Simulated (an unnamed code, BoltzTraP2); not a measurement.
# ZnCdS2: band edges, effective masses and transport

How do electrons and holes move in ZnCdS2? Find the band edges, their curvature and the transport coefficients against doping.

Calculated with the unnamed code; DFT PBEsol, scalar-relativistic, plane waves, PAW.

### 1. Starting point

Symmetry: P-4m2, No. 115, tetragonal system. Conventional cell: a = 3.954 Å, b = 3.954 Å, c = 5.719 Å, α = 90.00°, β = 90.00°, γ = 90.00°. Nearest to Zn lie 4 S at 2.35 Å. Nearest to Cd lie 4 S at 2.53 Å. Nearest to S lie 2 Zn at 2.35 Å and 2 Cd at 2.53 Å. Farther neighbours and most contacts between anions are not listed.

### 2. A first look on a coarse mesh

A coarse mesh with broad smearing shows cheaply whether there is a gap and how far the cell is from rest. The later settings follow from it.

input.yaml

```yaml
crystal:
  lattice:
    - [3.954354, 0.0, 0.0]
    - [0.0, 3.954354, 0.0]
    - [0.0, 0.0, 5.719117]
  atoms:
    - { symbol: Zn, position: [0.0, 0.0, 0.5] }
    - { symbol: Cd, position: [0.5, 0.5, 0.0] }
    - { symbol: S, position: [0.5, 0.0, 0.276421] }
    - { symbol: S, position: [0.0, 0.5, 0.723579] }
kpoints:
  mp_grid: { grid: [4, 4, 4] }
hamiltonian:
  xc: pbesol
scf:
  occupations: { method: gaussian, width: 0.1 }
output:
  forces: true
  stress: true
  eigenvalues: true
```

Run with:

```console
$ dft run input.yaml --threads 2 --pin off --max-ram 5120MiB --backend cpu --events-out ev --progress --plain --runs-dir out
```

Numbers of over 12 decimals in the logs are rounded to 6 here.

What it wrote:

```text
Engine: dft, aarch64-unknown-linux-gnu
Pseudopotentials: kind: paw
Pseudopotential: Zn, paw, valence charge 12, recommended cutoff 420 eV (normal), Zn.paw
Pseudopotential: Cd, paw, valence charge 20, recommended cutoff 420 eV (normal), Cd.paw
Pseudopotential: S, paw, valence charge 6, recommended cutoff 420 eV (normal), S.paw
Functional definition: PBEsol
  exchange = pbesol_x
  correlation = pbesol_c
Crystal: 4 atoms, lattice volume = 89.429 Å³
Basis set: ecut = 420 eV, 1779 PW (Γ), exchange–correlation on 54×54×80 points (8 copies of the dense FFT grid, shifted against one another)
Bands: 27, of which v1, the nominal top of the filled ones, is band 22 counted from 1 (21 counted from 0)
Symmetry: 8 space group operations
Space group: P-4m2 (ITA 115), of the structure as read, at distance tolerance 4.5e-5 Å
k-points: 18 of 64 (time reversal used)
Non-local potential: Zn, projectors of the file, l = 0: 2, l = 1: 2, l = 2: 3, l = 3: 1
Non-local potential: Cd, projectors of the file, l = 0: 3, l = 1: 2, l = 2: 2, l = 3: 1
Non-local potential: S, projectors of the file, l = 0: 2, l = 1: 2, l = 2: 2
PAW form: soft (Blöchl's): semilocal exchange-correlation on the pseudo side does not see the compensation charge
PAW frozen core: Zn, regenerated for the run's functional, and the local potential with it (the file was generated under x = pbe(κ = 0.804, μ = 0.219515), c = pbe(β = 0.066725))
PAW frozen core: Cd, regenerated for the run's functional, and the local potential with it (the file was generated under x = pbe(κ = 0.804, μ = 0.219515), c = pbe(β = 0.066725))
PAW frozen core: S, regenerated for the run's functional, and the local potential with it (the file was generated under x = pbe(κ = 0.804, μ = 0.219515), c = pbe(β = 0.066725))
PAW one-centre angular grid: Zn, 590 points (default); XC on 64 Gauss nodes
PAW one-centre angular grid: Cd, 590 points (default); XC on 64 Gauss nodes
PAW one-centre angular grid: S, 110 points (default); XC on 64 Gauss nodes
Initial density: superposition of atomic densities (neutral atoms: chi_scale 0, normalization atom), corrected by the library's trained network
Initial wavefunctions: pseudopotential atomic-orbital guess
Functional: x = pbesol(κ = 0.804, μ = 0.123457), c = pbesol(β = 0.046)
SCF iter   1: F=—  HF=-13237.566689 eV  |F-HF|=—  |Δ(HF+E_count)|=         —  Δρ=5.04e-3  dr2=2.87e-2  ethr=1.77e-3  ⟨swp⟩=5.3  Hψ=1949  notcnv=0
preconditioner: auto → Resta (q_TF=auto, 2.424 Å⁻¹)  ε∞=5.6  [insulator: Δε(μ)=1.231 eV  Ē_g=11.012 eV  σ=0.100 eV  W_gap=1.00  n_scr=20 (ndim 8)  ℏωp=23.6 eV  f_vac=0.079  D(μ)=0.00/eV (n_scr^D=0)  ε∞_Penn≈5.6]
SCF iter   2: F=—  HF=-13237.559790 eV  |F-HF|=—  |Δ(HF+E_count)|=   6.90e-3  Δρ=1.91e-3  dr2=5.36e-3  ethr=6.52e-5  ⟨swp⟩=2.3  Hψ=959  notcnv=0
SCF iter   3: F=—  HF=-13237.558673 eV  |F-HF|=—  |Δ(HF+E_count)|=   1.12e-3  Δρ=1.04e-3  dr2=7.26e-4  ethr=1.22e-5  ⟨swp⟩=2.0  Hψ=762  notcnv=0
automatic band count: iteration 3 solves 26 bands in place of 27: the levels show a gap, and the empty bands left out lie too high to hold charge; the band table lists the bands solved (type scf.n_extra_bands for more)
SCF iter   4: F=—  HF=-13237.558425 eV  |F-HF|=—  |Δ(HF+E_count)|=   2.48e-4  Δρ=3.60e-4  dr2=1.21e-4  ethr=1.65e-6  ⟨swp⟩=2.0  Hψ=652  notcnv=0
SCF iter   5: F=—  HF=-13237.558476 eV  |F-HF|=—  |Δ(HF+E_count)|=   5.04e-5  Δρ=1.29e-4  dr2=2.13e-5  ethr=2.76e-7  ⟨swp⟩=2.1  Hψ=658  notcnv=0
SCF iter   6: F=—  HF=-13237.558544 eV  |F-HF|=—  |Δ(HF+E_count)|=   6.87e-5  Δρ=4.44e-5  dr2=1.48e-6  ethr=4.85e-8  ⟨swp⟩=2.3  Hψ=796  notcnv=0
SCF iter   7: F=-13237.558547 eV  HF=-13237.558547 eV  |F-HF|=1.54e-7  |Δ(HF+E_count)|=   2.88e-6  Δρ=9.36e-6  dr2=8.66e-8  ethr=2.27e-10  ⟨swp⟩=3.6  Hψ=2045  notcnv=0
SCF 1 converged in 7 iterations: F = -13237.558547 eV  dr2 = 8.66e-8
  greatest PAW one-centre occupation: 1.000 electrons in one spin orbital (limit 2), on the Cd atom at site 1 (counted from 0), in its partial waves of l = 0
SCF converged after 7 iterations
Free energy (F): -13237.558547 eV
Harris-Foulkes:  -13237.558547 eV  (|F-HF|=1.54e-7)
Internal energy: -13237.558547 eV  (E = F + TS)
E sigma→0 (E₀):  -13237.558547 eV
Fermi energy:    6.956123 eV
--- Per-component energies (eV) ---
  E_band       = -509.469029
  E_kinetic    = 848.734270
  E_local      = -6103.459512  (includes V_loc(G=0)·N_el)
  E_nonlocal   = 709.808504
  E_hartree    = 2714.864086
  E_xc         = -502.584068
  E_vxc        = -447.275965  (∫ρ·V_xc dr)
  E_paw        = -6973.944254  (= ΣΔE_a)
  E_vpaw       = -947.007733  (= ΣTr[D̂ρ^β])
  E_aug_tail   = -0.000341  (compensation charges beyond the density's cutoff)
  E_ewald      = -3932.240446
  E_core_change = 1.263213  (= ΣΔE_core)
  E_smearing   = -0.000000  (= −TS)
  E_closure    = -0.000000  (closes the sum)
  Σ components = -13237.558547   (vs F -13237.558547, Δ=0.00e0)
--- Forces (eV/Å), atoms counted from 1 ---
  atom   1  Zn    -0.00000000     0.00000000     0.00000000
  atom   2  Cd     0.00000000     0.00000000     0.00000000
  atom   3  S      0.00000000     0.00000000    -0.07683975
  atom   4  S      0.00000000     0.00000000     0.07683975
  max |Σ_I F_I| component: 1.39e-17 eV/Å
--- Stress (GPa, compression-positive) ---
       -1.435343       0.000000      -0.000000
        0.000000      -1.435343       0.000000
       -0.000000       0.000000      -1.914089
  P = ⅓ Tr σ = -1.5949 GPa (-15.949 kbar)
--- Band table (eV; the first three rows and the last of 18) ---
  k-point 0: bands = [... 18 lower, 4.2154, 6.1165, 6.3090, 6.3090, 7.5980, 9.7517, 10.3965, 12.6671]
  k-point 1: bands = [... 18 lower, 4.4504, 5.0902, 5.9675, 5.9675, 8.7477, 9.9585, 10.4906, 12.0193]
  k-point 2: bands = [... 18 lower, 4.8623, 4.8623, 5.4584, 5.4584, 10.0318, 10.0747, 10.8692, 10.8858]
  k-point 17: bands = [... 18 lower, 3.7051, 3.7836, 3.7836, 3.8999, 11.6052, 11.6514, 11.6514, 12.0738]
```

Run time: 2.1 s. Hardware: 2 threads of Arm Neoverse V2, shared host; peak memory 0.33 GiB.

The column dr2 measures how far the density is from self-consistency, as an energy; F and HF (Harris–Foulkes) agree once it is small.

A gap read on the k-mesh alone can miss the band edges.

Numbers from this step:

```
free energy                         : -13237.5585 eV
pressure                            : -1.595 GPa
energy per atom                     : -3309.3896 eV
volume per atom                     : 22.36 Å³
VBM k                               : 0, 0, 0
CBM k                               : 0, 0, 0
gap on the ground-state mesh        : 1.289 eV
direct gap on the ground-state mesh : 1.289 eV
```

Force by atom:

| atom | x (eV/Å) | y (eV/Å) | z (eV/Å) | size |
| --- | --- | --- | --- | --- |
| Zn1 | 0.0000 | 0.0000 | 0.0000 | 0.0000 |
| Cd2 | 0.0000 | 0.0000 | 0.0000 | 0.0000 |
| S3 | 0.0000 | 0.0000 | -0.0768 | 0.0768 |
| S4 | 0.0000 | 0.0000 | 0.0768 | 0.0768 |

The cell starts stretched (-1.6 GPa), and the mesh shows a gap of 1.29 eV.

### 3. Relaxation

Gaps and masses hang on the geometry, which is therefore relaxed at this level first.

input.yaml, the sections that differ from step 2:

```yaml
kpoints:
  mp_grid: { grid: [8, 8, 6] }
scf:
  occupations: { method: gaussian, width: 0.02 }
relax:
  adjacent_minimum: "off"
  f_tol: 0.005
  max_steps: 80
  cell: { stress_tol: 0.05 }
# crystal, hamiltonian, output: as in step 2
```

What it wrote:

```text
[...]
Crystal: 4 atoms, lattice volume = 89.429 Å³
Basis set: ecut = 420 eV, 1779 PW (Γ), exchange–correlation on 54×54×80 points (8 copies of the dense FFT grid, shifted against one another)
Bands: 27, of which v1, the nominal top of the filled ones, is band 22 counted from 1 (21 counted from 0)
Symmetry: 8 space group operations
[...]
k-points: 60 of 384 (time reversal used)
[...]
SCF iter   1: F=—  HF=-13237.597467 eV  |F-HF|=—  |Δ(HF+E_count)|=         —  Δρ=5.37e-3  dr2=3.36e-2  ethr=1.77e-3  ⟨swp⟩=6.2  Hψ=7126  notcnv=0
[...]
SCF iter   8: F=-13237.587798 eV  HF=-13237.587798 eV  |F-HF|=8.53e-9  |Δ(HF+E_count)|=   2.07e-7  Δρ=2.97e-6  dr2=6.59e-9  ethr=2.27e-10  ⟨swp⟩=8.1  Hψ=7085  notcnv=0
SCF 1 converged in 8 iterations: F = -13237.587798 eV  dr2 = 6.59e-9
[...]
relax step   1: F+E_penalty+E_count = -13237.58779757 eV  Δ(F+E_penalty+E_count) = +0.000e0 eV  max|allowed force component| = 8.132e-2 eV/Å  Δτ_max = 0.0000 Å  P = -1.664 GPa  Ω = 89.429 Å³  (8 SCF iters, dr2 threshold 1.00e-7 eV, accepted)
Crystal: 4 atoms, lattice volume = 87.521 Å³
Basis set: ecut = 420 eV, 1723 PW (Γ), exchange–correlation on 54×54×80 points (8 copies of the dense FFT grid, shifted against one another)
[...]
iter 1 solved again at ethr=1.44e-6 eV; its pass at ethr=3.10e-3 eV (dr2=6.33e-4 eV) is discarded
[...]
SCF iter   6: F=-13237.599988 eV  HF=-13237.599988 eV  |F-HF|=8.39e-8  |Δ(HF+E_count)|=   1.13e-6  Δρ=1.03e-5  dr2=7.80e-8  ethr=9.09e-10  ⟨swp⟩=5.0  Hψ=6966  notcnv=0
SCF 2 converged in 6 iterations: F = -13237.599988 eV  dr2 = 7.80e-8
relax step   2: F+E_penalty+E_count = -13237.59998805 eV  Δ(F+E_penalty+E_count) = -1.219e-2 eV  max|allowed force component| = 7.188e-2 eV/Å  Δτ_max = 0.0129 Å  P = -0.219 GPa  Ω = 87.521 Å³  energy of the carried Pulay correction = +4.638e-4 eV  (6 SCF iters, dr2 threshold 4.00e-7 eV, accepted)
Crystal: 4 atoms, lattice volume = 87.216 Å³
[...]
SCF iter   5: F=-13237.600773 eV  HF=-13237.600773 eV  |F-HF|=2.19e-8  |Δ(HF+E_count)|=   2.20e-7  Δρ=6.57e-6  dr2=4.20e-8  ethr=7.34e-10  ⟨swp⟩=4.3  Hψ=5839  notcnv=0
SCF 3 converged in 5 iterations: F = -13237.600773 eV  dr2 = 4.20e-8
relax step   3: F+E_penalty+E_count = -13237.60077270 eV  Δ(F+E_penalty+E_count) = -7.846e-4 eV  max|allowed force component| = 1.785e-3 eV/Å  Δτ_max = 0.0068 Å  P = +0.004 GPa  Ω = 87.216 Å³  energy of the carried Pulay correction = +5.389e-4 eV  (5 SCF iters, dr2 threshold 3.23e-7 eV, accepted)
[...]
SCF iter   7: F=-13237.600240 eV  HF=-13237.600240 eV  |F-HF|=3.64e-12  |Δ(HF+E_count)|=  1.24e-10  Δρ=6.80e-8  dr2=5.63e-12  ethr=1.00e-12  ⟨swp⟩=4.0  Hψ=5578  notcnv=0
SCF 4 converged in 7 iterations: F = -13237.600240 eV  dr2 = 5.63e-12
relax step   4: F+E_penalty+E_count = -13237.60024010 eV  Δ(F+E_penalty+E_count) = +5.326e-4 eV  max|allowed force component| = 1.692e-3 eV/Å  Δτ_max = 0.0000 Å  P = +0.004 GPa  Ω = 87.216 Å³  stress off target by 9.83e-3 GPa  SCF on the basis re-selected at this cell (its energy is not comparable with the rows above)  (7 SCF iters)
basis re-selected at this cell: Δ(F+E_penalty+E_count) = +5.326e-4 eV, ΔP = +0.000 GPa vs the last step (what re-selecting the basis moved, of the pressure what is left beyond the Pulay correction that the steps carried, after the strain that the cell walked since its last selection, with what the two solves' SCF thresholds leave and, on support functions, any second-order correction that the steps lacked; it is no m [...]
SCF converged after 7 iterations
Free energy (F): -13237.600240 eV
[...]
Internal energy: -13237.600240 eV  (E = F + TS)
E sigma→0 (E₀):  -13237.600240 eV
Fermi energy:    7.326908 eV
[...]
--- Forces (eV/Å), atoms counted from 1 ---
  atom   1  Zn     0.00000000    -0.00000000    -0.00000000
  atom   2  Cd     0.00000000     0.00000000     0.00000000
  atom   3  S     -0.00000000     0.00000000     0.00169245
  atom   4  S     -0.00000000     0.00000000    -0.00169245
  max |Σ_I F_I| component: 5.03e-17 eV/Å
--- Stress (GPa, compression-positive) ---
        0.009834       0.000000       0.000000
        0.000000       0.009834       0.000000
        0.000000       0.000000      -0.008617
  P = ⅓ Tr σ = 0.0037 GPa (0.037 kbar)
--- Band table (eV; the first three rows and the last of 60) ---
  k-point 0: bands = [... 18 lower, 4.4525, 6.4604, 6.6386, 6.6386, 8.0150, 10.0355, 10.7292, 12.9905, ... 1 higher]
  k-point 1: bands = [... 18 lower, 4.5666, 5.8876, 6.4665, 6.4665, 8.6502, 10.1302, 10.7895, 12.6675, ... 1 higher]
  k-point 2: bands = [... 18 lower, 4.8720, 4.9602, 6.0535, 6.0535, 9.6934, 10.3971, 10.8821, 11.9785, ... 1 higher]
  k-point 59: bands = [... 18 lower, 3.9444, 4.0028, 4.0028, 4.1492, 12.0003, 12.0003, 12.1046, 12.4850, ... 1 higher]
--- Relaxed structure (3 steps of the walk, 3 accepted, 1 SCFs on fresh bases) ---
  F+E_penalty+E_count = -13237.60024010 eV   max|allowed force component| = 1.692e-3 eV/Å   (the final SCF, on the basis selected at the relaxed cell)
  cell:  # Å, volume = 87.2159 Å³
    - [3.927009, 0.0, 0]
    - [0.0, 3.927009, 0.0]
    - [0, 0.0, 5.655510]
  atoms:
    - { symbol: Zn, position: [0, 0.0, 0.5] }
    - { symbol: Cd, position: [0.5, 0.5, 0] }
    - { symbol: S, position: [0.5, 0.0, 0.275352] }
    - { symbol: S, position: [0, 0.5, 0.724648] }
```

It took 31 s on 2 threads; peak memory 0.42 GiB; 62 s of CPU time.

The steps of the relaxation:

```csv
step,energy less that of the first step (eV),largest force component (eV/Å),pressure (GPa),volume (Å³)
1,0.0000,0.0813,-1.66,89.43
2,-0.0122,0.0719,-0.22,87.52
3,-0.0130,0.0018,0.00,87.22
4*,-0.0124,0.0017,0.00,87.22
```

Relaxation steps marked * repeat the geometry before them on a plane-wave basis chosen anew for their cell, so energy and pressure can jump there.

The run keeps the 8 symmetry operations that it works with, so distortions that break them were not tested.

| conventional cell, symmetrised | before | after | change |
| --- | --- | --- | --- |
| a (Å) | 3.954 | 3.927 | -0.7 % |
| b (Å) | 3.954 | 3.927 | -0.7 % |
| c (Å) | 5.719 | 5.656 | -1.1 % |
| volume (Å³/atom) | 22.36 | 21.80 | -2.5 % |

The relaxed structure:

```xyz
4
Lattice="3.9270 0.0000 0.0000 0.0000 3.9270 0.0000 0.0000 0.0000 5.6555" Properties=species:S:1:pos:R:3 pbc="T T T"
Zn    0.0000    0.0000    2.8278
Cd    1.9635    1.9635    0.0000
S     1.9635    0.0000    1.5573
S     0.0000    1.9635    4.0983
```

This step gave:

| Item | Value |
| --- | --- |
| free energy | -13237.6002 eV |
| pressure | 0.003684 GPa |
| energy per atom | -3309.4001 eV |
| volume per atom | 21.80 Å³ |
| gap on the ground-state mesh | 1.376 eV |
| direct gap on the ground-state mesh | 1.376 eV |

The relaxation ends with a largest force component of 0.0017 eV/Å and a pressure of 0.00 GPa.

(Continued in part 2 of 3.)

[Launcher and loader lines and one remark on files are left out of these logs.]

[Logs are printed without paths, hosts, clocks, repeated set-up lines and the standing remarks that a program may print on its own settings, such as how far it seeks lower states.]

[Hosts, paths, dates, database ids (printed as entryN), source tags and the programs' standing remarks are cut or masked in the printed files.]
